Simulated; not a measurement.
# SrCd2P2 (P-3m1): V_P, q = +1, part 3 of 3

Wanted: the geometry of V_P at charge +1 in SrCd2P2 (P-3m1), and the states that it brings. We take a cell of 40 host atoms with 1 P taken out.

Plane-wave PAW DFT, PBEsol and LDA; relaxation and single points of a defect supercell at fixed charge in a uniform background.

So far. Step 3 (Levels and charges at this geometry): Under PBEsol at the first k-point of a 2×2×2 shifted mesh, the highest filled state is spread over 19 of 39 atoms, and the lowest empty one, 1.02 eV above it, is spread over 11 of 39 atoms. Step 4 (Levels and charges at this geometry, LDA): Under LDA at the zone centre alone, the highest filled state is spread over 17 of 39 atoms, and the lowest empty one, 0.82 eV above it, is spread over 33 of 39 atoms.

**5. One more run at this charge**

Level of this step: plane-wave PAW DFT, PBEsol; relaxation of a defect supercell at fixed charge, one choice changed.

The first relaxation is repeated from another random start, with a change in its input.

Contents of qp1.try0/input.yaml:

```yaml
crystal:
  lattice:
    - [8.61848826, 0.0, 0.0]
    - [-4.30924413, 7.46382977, 0.0]
    - [0.0, 0.0, 14.36849301]
  atoms:
    - { symbol: Sr, position: [0.0, 0.0, 0.0] }
    - { symbol: Cd, position: [0.16666667, 0.33333333, 0.31757523] }
[... 1 atom line left out ...]
    - { symbol: P, position: [0.33333333, 0.16666667, 0.37372976] }
    - { symbol: P, position: [0.16666667, 0.33333333, 0.12627024] }
[... 6 atom lines left out ...]
    - { symbol: Cd, position: [0.16666667, 0.83333333, 0.31757523] }
    - { symbol: Cd, position: [0.33333333, 0.66666667, 0.18242477] }
[... 1 atom line left out ...]
    - { symbol: Sr, position: [0.0, 0.5, 0.5] }
[... 7 atom lines left out ...]
    - { symbol: P, position: [0.83333333, 0.16666667, 0.37372976] }
[... 1 atom line left out ...]
    - { symbol: Sr, position: [0.5, 0.0, 0.5] }
[... 5 atom lines left out ...]
    - { symbol: Cd, position: [0.66666667, 0.83333333, 0.31757523] }
[... 1 atom line left out ...]
    - { symbol: P, position: [0.83333333, 0.66666667, 0.37372976] }
    - { symbol: P, position: [0.66666667, 0.83333333, 0.12627024] }
    - { symbol: Sr, position: [0.5, 0.5, 0.5] }
[... 3 atom lines left out ...]
    - { symbol: P, position: [0.66666667, 0.83333333, 0.62627024] }
  host:
    repeats: [2, 2, 2]
    atoms:
      - { symbol: Sr, position: [0.0, 0.0, 0.0] }
      - { symbol: Cd, position: [0.33333333, 0.66666667, 0.63515045] }
      - { symbol: Cd, position: [0.66666667, 0.33333333, 0.36484955] }
      - { symbol: P, position: [0.66666667, 0.33333333, 0.74745951] }
      - { symbol: P, position: [0.33333333, 0.66666667, 0.25254049] }
total_charge: 1
basis:
  ecutwfc: 420
  xc_grid: 2
hamiltonian:
  xc: pbesol
kpoints:
  mp_grid: { grid: [1, 1, 1] }
scf:
  occupations: { method: fermi_dirac, width: 0.01 }
  max_iter: 100
output:
  forces: true
  charged_corrections:
    epsilon: [12.06, 12.06, 10.95]
    static_epsilon: [18.72, 18.72, 23.6]
    defect_position: [0.333333, 0.666667, 0.372837]
relax:
  f_tol: 0.02
  max_steps: 40
  random_displacement: { seed: 5877 }
magnetization:
  spin_polarized: true
  initial_magnetization: 2
```

Started as:

```console
$ dft run input.yaml --threads 4 --pin off --max-ram 6594MiB --backend cpu --events-out ev --progress --plain --runs-dir out
```

Numbers of over 12 decimals in the logs are rounded to 6 here.

What it wrote:

```text
[...]
Crystal: 39 atoms, lattice volume = 924.281 Å³
Basis set: ecut = 420 eV, 18007 PW (Γ), exchange–correlation on 120×120×200 points (8 copies of the dense FFT grid, shifted against one another)
Bands: 286, of which v1, the nominal top of the filled ones, is band 237 counted from 1 (236 counted from 0)
Symmetry: 1 space group operations
k-points: 1
[...]
Starting moments: Σ|m| = 2 μB on 39 of 39 sites
[...]
SCF iter   1: F=—  HF=-170029.998017 eV  |F-HF|=—  |Δ(HF+E_count)|=         —  Δρ=2.45e-2 (↑2.45e-2 ↓2.28e-2)  dr2=1.10e2  dr2_m=3.68e-2  M=2.000 μB ∫|m|=2.006 μB  β_m=1.00  ethr=3.10e-3  ⟨swp⟩=11.0  Hψ=3090  notcnv=0  defer=37
[...]
spin=Collinear: Kerker preconditioning applied to the charge; magnetization (m = ρ↑ − ρ↓) channel mixes plain (no charge-response kernel on spin).
SCF iter   2: F=—  HF=-170022.000260 eV  |F-HF|=—  |Δ(HF+E_count)|=         —  Δρ=1.78e-2 (↑1.73e-2 ↓1.78e-2)  dr2=6.78e1  dr2_m=2.29e-2  M=0.000 μB ∫|m|=0.328 μB  β_m=0.30  ethr=3.10e-3  ⟨swp⟩=3.0  Hψ=719  notcnv=0  defer=82
[...]
SCF iter   8: F=—  HF=-170006.524313 eV  |F-HF|=—  |Δ(HF+E_count)|=   4.65e-3  Δρ=3.20e-4 (↑2.84e-4 ↓3.20e-4)  dr2=2.17e-3  dr2_m=5.01e-4  M=0.000 μB ∫|m|=0.068 μB  β_m=0.30  ethr=2.47e-6  ⟨swp⟩=2.0  Hψ=776  notcnv=0  defer=88
[...]
spin-set hold released at iteration 8 (site moments contracting): the magnetisation degrees of freedom join the quasi-Newton model from the next iteration; the mixer history was flushed
SCF iter   9: F=—  HF=-170006.523690 eV  |F-HF|=—  |Δ(HF+E_count)|=   6.22e-4  Δρ=2.27e-4 (↑2.20e-4 ↓2.27e-4)  dr2=1.09e-3  dr2_m=2.74e-4  M=0.000 μB ∫|m|=0.054 μB  β_m=0.65  ethr=4.58e-7  ⟨swp⟩=2.0  Hψ=608  notcnv=0  defer=88
[...]
SCF iter  13: F=-170006.525315 eV  HF=-170006.525315 eV  |F-HF|=4.59e-8  |Δ(HF+E_count)|=   1.74e-6  Δρ=2.62e-6 (↑2.38e-6 ↓2.62e-6)  dr2=1.85e-7  dr2_m=3.20e-8  M=0.000 μB ∫|m|=0.001 μB  ethr=2.11e-9  ⟨swp⟩=3.5  Hψ=1267  notcnv=0
WARN: the starting moments were not kept: the SCF closed with an absolute magnetisation of 9.0e-4 μB, where they sum to 2 μB in size (39 sites). That is at most 0.1 of that sum. [...]
SCF 1 converged in 13 iterations: F = -170006.525315 eV  dr2 = 1.85e-7
[...]
relax step   1: F+E_penalty+E_count = -170006.52531503 eV  Δ(F+E_penalty+E_count) = +0.000e0 eV  max|allowed force component| = 1.045e0 eV/Å  Δτ_max = 0.0000 Å  (13 SCF iters, dr2 threshold 1.00e-5 eV, accepted)
[...]
- { symbol: Cd, position: [0.332864, 0.666694, 0.194878] }
    - { symbol: P, position: [0.168358, 0.831234, 0.119846] }
    - { symbol: Sr, position: [-0.015648, 0.492433, 0.509329] }
    - { symbol: Cd, position: [0.166903, 0.832666, 0.813696] }
    - { symbol: Cd, position: [0.332862, 0.666713, 0.686043] }
    - { symbol: P, position: [0.332867, 0.666783, 0.877481] }
    - { symbol: P, position: [0.166721, 0.832824, 0.613448] }
    - { symbol: Sr, position: [0.498411, -0.002167, 0.000951] }
[...]
- { symbol: P, position: [0.833073, 0.166599, 0.375542] }
[...]
- { symbol: Sr, position: [0.507101, 0.015201, 0.509241] }
[...]
- { symbol: Sr, position: [0.498443, 0.501208, 0.000977] }
[...]
- { symbol: Sr, position: [0.507077, 0.492441, 0.509251] }
[...]
--- Search for a lower minimum behind the relaxation: the rows below count on from the relaxation's ---
[...]
SCF 1 converged in 15 iterations: F = -170007.652903 eV  dr2 = 3.17e-9
iteration 15: the least curvature of the free energy that was read at this close is 0.826 (0.826 in the run's own bands): not negative
SCF converged after 7 iterations
Magnetization: 0.0000 μB (237.0000 up, 237.0000 down)
Absolute magnetization: 0.0000 μB (∫|ρ↑−ρ↓|, with the PAW one-centre terms)
[...]
Per-site moments (μB) at R_I (Å): [(1.5186051044190706e-8, 1.249168), (-2.184780779863622e-9, 1.095721), (-7.2305404806698085e-9, 1.099843), [... 36 left out ...]
Free energy (F): -170007.652903 eV
[...]
Internal energy: -170007.652903 eV  (E = F + TS)
E sigma→0 (E₀):  -170007.652903 eV
Fermi energy:    10.046474 eV
[...]
--- Forces (eV/Å), atoms counted from 1 ---
[...]
atom  36  Cd     0.00372367     0.00185299    -0.00932113
  atom  37  Cd     0.00043095     0.00144059    -0.00715326
  atom  38  P     -0.00080992     0.00320236     0.00901799
  atom  39  P      0.00519684     0.00325679     0.00897805
  max |Σ_I F_I| component: 9.71e-5 eV/Å
[...]
--- Band table (eV) ---
  [... further k-points left out ...]
--- Relaxed structure (5 steps of the walk, 5 accepted, 0 SCFs on fresh bases) ---
  F+E_penalty+E_count = -170007.65290347 eV   max|allowed force component| = 1.487e-2 eV/Å
  atoms:
[...]
- { symbol: Sr, position: [0.498411, -0.002167, 0.000951] }
[...]
- { symbol: Sr, position: [0.507101, 0.015201, 0.509241] }
[...]
- { symbol: Sr, position: [0.498443, 0.501208, 0.000977] }
    - { symbol: Cd, position: [0.663233, 0.831896, 0.312694] }
    - { symbol: Cd, position: [0.832854, 0.666779, 0.183677] }
    - { symbol: P, position: [0.833106, 0.667037, 0.375570] }
    - { symbol: P, position: [0.661755, 0.831203, 0.120022] }
    - { symbol: Sr, position: [0.507077, 0.492441, 0.509251] }
    - { symbol: Cd, position: [0.664752, 0.832628, 0.813771] }
    - { symbol: Cd, position: [0.836197, 0.673486, 0.689827] }
    - { symbol: P, position: [0.834668, 0.670239, 0.880087] }
    - { symbol: P, position: [0.665051, 0.832792, 0.613462] }
```

The job ended after 92 s (4 threads of Arm Neoverse V2, shared host; peak memory 1.7 GiB).

The change under test: free moment. Keys that steer the run, such as step limits, occupations and the start, can differ too, as the input shows.

Step by step:

```
step  energy less that of the first step (eV)  largest force component (eV/Å)
   1                                   0.0000                          1.0452
   2                                  -0.9821                          0.3835
   3                                  -1.0917                          0.2850
   4                                  -1.1247                          0.0432
   5                                  -1.1276                          0.0149
```

The atoms that moved most (Å, from the sites as typed, ahead of the random displacement, the mean shift of all atoms taken out):

```
atom      dx      dy      dz  length
 P19   0.007  -0.004  -0.184   0.185
 P10   0.000   0.008  -0.184   0.184
 P39  -0.007  -0.004  -0.184   0.184
 P24   0.000   0.001  -0.180   0.180
Cd13   0.000   0.000   0.179   0.179
Sr15  -0.098  -0.057   0.134   0.175
Sr35   0.098  -0.057   0.133   0.174
Sr25   0.000   0.113   0.133   0.174
```

Final coordinates:

```xyz
39
Lattice="8.6185 0.0000 0.0000 -4.3092 7.4638 0.0000 0.0000 0.0000 14.3685" Properties=species:S:1:pos:R:3 pbc="T T T"
Sr   -0.0048   -0.0002    0.0429
Cd   -0.0045    2.5115    4.4923
Cd    2.1498    1.2444    2.6395
P     2.1473    1.2420    5.3958
P    -0.0039    2.5206    1.7220
Sr   -0.0041    0.0000    7.1484
Cd   -0.0045    2.4994   11.6917
Cd    2.1064    1.2188    9.9119
P     2.1267    1.2311   12.6461
P    -0.0040    2.4960    8.8144
Sr   -2.1446    3.7404    0.0150
Cd   -2.1401    6.2086    4.4907
Cd   -0.0042    4.9761    2.8001
P    -2.1310    6.2042    1.7220
Sr   -2.2569    3.6754    7.3183
Cd   -2.1497    6.2149   11.6916
Cd   -0.0043    4.9762    9.8574
P    -0.0045    4.9768   12.6081
P    -2.1520    6.2161    8.8143
Sr    4.3049   -0.0162    0.0137
Cd    4.3045    2.4882    4.4380
Cd    6.4600    1.2445    2.6395
P     6.4619    1.2435    5.3960
P     4.3049    2.4888    1.6347
Sr    4.3049    0.1135    7.3170
Cd    4.3052    2.4878   11.7863
Cd    6.5035    1.2182    9.9118
P     6.4832    1.2306   12.6460
P     4.3044    2.4878    9.0127
Sr    2.1360    3.7409    0.0140
Cd    2.1312    6.2091    4.4929
Cd    4.3046    4.9767    2.6392
P     4.3057    4.9787    5.3964
P     2.1215    6.2040    1.7245
Sr    2.2482    3.6755    7.3172
Cd    2.1412    6.2146   11.6927
Cd    4.3045    5.0268    9.9118
P     4.3053    5.0025   12.6455
P     2.1430    6.2158    8.8145
```

With the change (free moment) the relaxation ends 0.000 eV above the first, level with it.

The relaxation ends 29 meV an atom lower than the displaced start, with a largest force component of 0.015 eV/Å. The starting moments have collapsed: the run ends non-magnetic.

**6. One more run at this charge**

A result that moves with a numerical setting isn't converged in it, so settings are changed against the first run's last step.

Contents of qp1.try1/input.yaml:

```yaml
crystal:
  lattice:
    - [8.61848826, 0.0, 0.0]
    - [-4.30924413, 7.46382977, 0.0]
    - [0.0, 0.0, 14.36849301]
  atoms:
    - { symbol: Sr, position: [0.00026101, 0.00074286, 0.00332464] }
    - { symbol: Cd, position: [0.16843177, 0.33710997, 0.31292897] }
[... 1 atom line left out ...]
    - { symbol: P, position: [0.33317552, 0.16727389, 0.37601607] }
[... 5 atom lines left out ...]
    - { symbol: P, position: [0.16740228, 0.33517292, 0.61392381] }
[... 1 atom line left out ...]
    - { symbol: Cd, position: [0.16838454, 0.83261293, 0.31295092] }
    - { symbol: Cd, position: [0.33358509, 0.66742965, 0.19536841] }
[... 1 atom line left out ...]
    - { symbol: Sr, position: [-0.01524475, 0.4929922, 0.5094997] }
[... 3 atom lines left out ...]
    - { symbol: P, position: [0.16742481, 0.83351451, 0.61388672] }
[... 3 atom lines left out ...]
    - { symbol: P, position: [0.83385315, 0.16721797, 0.37595163] }
[... 1 atom line left out ...]
    - { symbol: Sr, position: [0.50790836, 0.01612066, 0.50946463] }
[... 5 atom lines left out ...]
    - { symbol: Cd, position: [0.66423841, 0.83276043, 0.31283051] }
[... 3 atom lines left out ...]
    - { symbol: Sr, position: [0.50794502, 0.49307862, 0.50950783] }
[... 3 atom lines left out ...]
    - { symbol: P, position: [0.66583196, 0.83358374, 0.61395975] }
  host:
    repeats: [2, 2, 2]
    atoms:
      - { symbol: Sr, position: [0.0, 0.0, 0.0] }
      - { symbol: Cd, position: [0.33333333, 0.66666667, 0.63515045] }
      - { symbol: Cd, position: [0.66666667, 0.33333333, 0.36484955] }
      - { symbol: P, position: [0.66666667, 0.33333333, 0.74745951] }
      - { symbol: P, position: [0.33333333, 0.66666667, 0.25254049] }
total_charge: 1
basis:
  ecutwfc: "44.1 Ry"
  xc_grid: 2
hamiltonian:
  xc: pbesol
kpoints:
  mp_grid: { grid: [1, 1, 1] }
scf:
  occupations: { method: cold, width: 0.025 }
  max_iter: 100
output:
  forces: true
  eigenvalues: true
  charged_corrections:
    epsilon: [12.06, 12.06, 10.95]
    static_epsilon: [18.72, 18.72, 23.6]
    defect_position: [0.333333, 0.666667, 0.372837]
```

What it wrote:

```text
[...]
Crystal: 39 atoms, lattice volume = 924.281 Å³
Basis set: ecut = 600.011067 eV, 30933 PW (Γ), exchange–correlation on 144×144×240 points (8 copies of the dense FFT grid, shifted against one another)
Bands: 285, of which v1, the nominal top of the filled ones, is band 237 counted from 1 (236 counted from 0)
Symmetry: 1 space group operations
[...]
k-points: 1
[...]
SCF iter   1: F=—  HF=-170007.927194 eV  |F-HF|=—  |Δ(HF+E_count)|=         —  Δρ=7.92e-3  dr2=1.07e0  ethr=1.77e-3  ⟨swp⟩=10.0  Hψ=1446  notcnv=0  defer=26
[...]
SCF iter   3: F=—  HF=-170007.688228 eV  |F-HF|=—  |Δ(HF+E_count)|=   2.48e-2  S|Δr|=    0.00e0  Δρ=1.34e-3  dr2=3.44e-2  ethr=3.14e-5  ⟨swp⟩=2.0  Hψ=300  notcnv=0  defer=28
automatic band count: iteration 3 solves 274 bands in place of 285: the levels show a gap, and the empty bands left out lie too high to hold charge; the band table lists the bands solved (type scf.n_extra_bands for more)
SCF iter   4: F=—  HF=-170007.685773 eV  |F-HF|=—  |Δ(HF+E_count)|=   2.46e-3  S|Δr|=    0.00e0  Δρ=4.33e-4  dr2=7.00e-3  ethr=7.26e-6  ⟨swp⟩=3.0  Hψ=407  notcnv=0  defer=28
[...]
SCF iter   9: F=-170007.685850 eV  HF=-170007.685850 eV  |F-HF|=1.69e-8  |Δ(HF+E_count)|=   2.53e-7  S|Δr|=    0.00e0  Δρ=1.65e-6  dr2=6.48e-8  ethr=2.11e-11  ⟨swp⟩=17.0  Hψ=1438  notcnv=0
SCF 1 converged in 9 iterations: F = -170007.685850 eV  dr2 = 6.48e-8
[...]
SCF converged after 9 iterations
Stability not checked: this state was not tested for a lower state beside it, because cold or Methfessel-Paxton smearing, or corrected tetrahedra, fill the levels in a way that the test cannot read (fill_not_monotonic; see scf.lower_state_search)
Free energy (F): -170007.685850 eV
[...]
Internal energy: -170007.685850 eV  (E = F + TS)
E sigma→0 (E₀):  -170007.685850 eV
Fermi energy:    10.060179 eV
Step filling:    the computed levels leave a gap of 0.9163 eV = 36.7 smearing widths at the electron count; [...]
[...]
--- Forces (eV/Å), atoms counted from 1 ---
  atom   1  Sr    -0.00115839    -0.00037887    -0.01165077
  atom   2  Cd    -0.00036843    -0.00082800     0.00488920
  [... 7 atoms left out ...]
  atom  10  P      0.00066310    -0.00187465     0.00497613
  [... 1 atom left out ...]
  atom  12  Cd    -0.00134970     0.00022492     0.00509015
  atom  13  Cd     0.00068513     0.00032501     0.01481376
  [... 1 atom left out ...]
  atom  15  Sr     0.00840347     0.00570963     0.00485897
  [... 3 atoms left out ...]
  atom  19  P     -0.00185404     0.00104246     0.00467934
  [... 5 atoms left out ...]
  atom  25  Sr     0.00075091    -0.00853029     0.00656433
  [... 5 atoms left out ...]
  atom  31  Cd    -0.00191121    -0.00141182     0.00592083
  [... 3 atoms left out ...]
  atom  35  Sr    -0.00855804     0.00499415     0.00564175
  [... 3 atoms left out ...]
  atom  39  P      0.00200510     0.00009869     0.00441886
  max |Σ_I F_I| component: 8.52e-5 eV/Å
[...]
--- Band table (eV) ---
[...]
```

Run time: 13 s. Hardware: 4 threads; peak memory 1.6 GiB; 48 s of CPU time.

The change under test: scf.occupations.method = "cold" (was "fixed"), scf.occupations.width = 0.025 and basis.ecutwfc = "44.1 Ry" (was 420). Keys that steer the run, such as step limits, occupations and the start, can differ too, as the input shows.

The energy moves by -0.033 eV against the sound run on this structure.

From the caveats of place-levels on the PBEsol run of this state at a 2×2×2 shifted mesh, each cut to its opening words:

- charge +1: how wide its charge is, is not read beside other atoms or cores, and a band state would take no correction
- charge +1: the host's ions (past the first shell or, of a walk that freed a part, those that it held) aren't shown at rest: they stand up to 0.130 Å off their sites, 1.68 [...]
- charge +1: its sublattices stand up to 0.0492 Å off the host's, which by the two runs' forces adds about -0.07 eV to its energy against the host's, and moves the band [...]
- charge +1: its displacements don't fall off away from the defect: farther atoms stand 0.056 Å off the host's places

**7. Summary of results**

| Quantity | Value |
| --- | --- |
| charge | +1 |
| total moment | none, the run has no spin polarisation |
| energy gained in the first finished relaxation of this state as set up | 0.96 eV, from the randomly displaced start |
| largest displacement from the ideal sites (PBEsol) | 0.18 Å |
| atoms nearest to the centre (PBEsol) | Cd 2.56, Cd 2.61, Cd 2.62, Cd 2.62, Sr 3.25, Sr 3.25, Sr 3.26 Å |
| correction by place-levels, image charge and alignment (PBEsol) | -0.13 eV |
| highest filled state at the first k-point (PBEsol, 2×2×2 shifted mesh) | spread over 19 of 39 atoms |
| lowest empty state at the first k-point (PBEsol, 2×2×2 shifted mesh) | 1.02 eV above it, spread over 11 of 39 atoms |
| highest filled state at the first k-point (LDA, zone centre alone) | spread over 17 of 39 atoms |
| lowest empty state at the first k-point (LDA, zone centre alone) | 0.82 eV above it, spread over 33 of 39 atoms |

**Reading.** At charge +1 the cell relaxes by 0.96 eV from its start (a figure that depends in part on that start) in its first finished relaxation; after the last one (PBEsol) atoms stand up to 0.18 Å from the ideal sites; at the first k-point (PBEsol, 2×2×2 shifted mesh) the highest filled state is spread over 19 of 39 atoms and the lowest empty one lies 1.02 eV above it. place-levels (PBEsol) holds charge +1 at 0 μB, and puts (+2/+1) at 0.00 eV (with band filling) and (+1/0) at 0.85 eV (with band filling) above the valence top, with a gap of 0.69 eV. The energy fell by 0.960 eV from the randomly displaced start; against the sites as typed, P19 ends farthest off, by 0.18 Å, once the mean shift is taken out. Under PBEsol at a 2×2×2 shifted mesh the largest force component on this structure is 0.93 eV/Å, so it isn't at rest in these settings. With the change (free moment) the relaxation ends 0.000 eV above the first, level with it. What this leaves open (PBEsol results): the images are only 8.6 Å apart; PBEsol makes the gap too small and tends to spread out bound carriers; spin–orbit coupling, which can matter with heavy atoms, is left out; force components of up to 0.93 eV/Å remain in a run at the final settings.

[Logs are printed without paths, hosts, clocks, repeated set-up lines and the standing remarks that a program may print on its own settings, such as how far it seeks lower states.]

[Hosts, paths, dates, database ids (printed as entryN), source tags and the programs' standing remarks are cut or masked in the printed files.]

[A defect's name tells the site on which it was built; relaxed atoms can leave that site.]

[For some hosts the program warned that the k-mesh of the response run may be too coarse for force constants and the static dielectric constant; such warnings are not shown here.]
